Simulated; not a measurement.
Records of electronic-structure calculations.

### Structural relaxation of glassy Ca3Al2Si3O12 (160 atoms)

The cell holds 160 atoms: 16 Al, 24 Ca, 96 O and 24 Si. Cell: a = 12.933 Å, b = 12.861 Å, c = 12.764 Å, α = 90.7°, β = 90.1°, γ = 88.9°. 160 atoms (16 Al, 24 Ca, 96 O, 24 Si) placed at random at 2.84 g/cm^3, melted at 4500 K for 20 ps at fixed volume with the Morse and Coulomb pair potential with partial charges (Pedone, Malavasi, Menziani, Cormack and Segre, J. Phys. Chem. B 110, 11780 (2006)). Quenched from 4500 K to 300 K at 20 K/ps and fixed volume, held 5 ps.; then relaxed.

* method: Kohn-Sham DFT, PBE, PAW (set soft_2), plane waves
* program: unnamed code
* settings of one run: cutoff 420 eV, 1×1×1 k-mesh, Fermi-Dirac occupations, smearing width 0.025 eV, threads 4, repeats 1×1×1
* cost: 3 runs, 9.4 min in all on 4 threads of Intel Xeon Platinum 8488C (Sapphire Rapids), shared host (the runs of this entry)
* notes: One k-point samples the zone, so gaps and level spacings can miss the band edges. The highest filled and lowest empty levels differ by 3.72 eV (at Γ alone); a semilocal functional tends to put such gaps too low. In a disordered cell it changes from sample to sample, and tail or defect levels can set it.
* energy change in the relaxation: -85.03 meV/atom
* r.m.s. displacement: 0.225 Å
* largest displacement: 0.482 Å
* free energy per atom: -763.5094 eV/atom
* pressure: -0.00328 GPa
* r.m.s. force component: 0.00724 eV/Å
* spacing of highest filled and lowest empty level: 3.717 eV
* wall time of the 3 DFT runs: 9.4 min

Relaxation lowers the energy by 85.0 meV/atom and moves atoms by 0.23 Å r.m.s.; the r.m.s. force component goes from 1.3 to 0.0072 eV/Å, the pressure goes from 4.8 to -0.0033 GPa, and the gap from 3.06 to 3.72 eV. Displacements are taken in the final cell, so they leave out its strain. By the final cutoffs 9 of 313 bonded pairs parted and 3 joined. The cell grew by 0.9 % in volume.

[Hosts, paths, dates, database ids (printed as entryN), source tags and the programs' standing remarks are cut or masked in the printed files.]
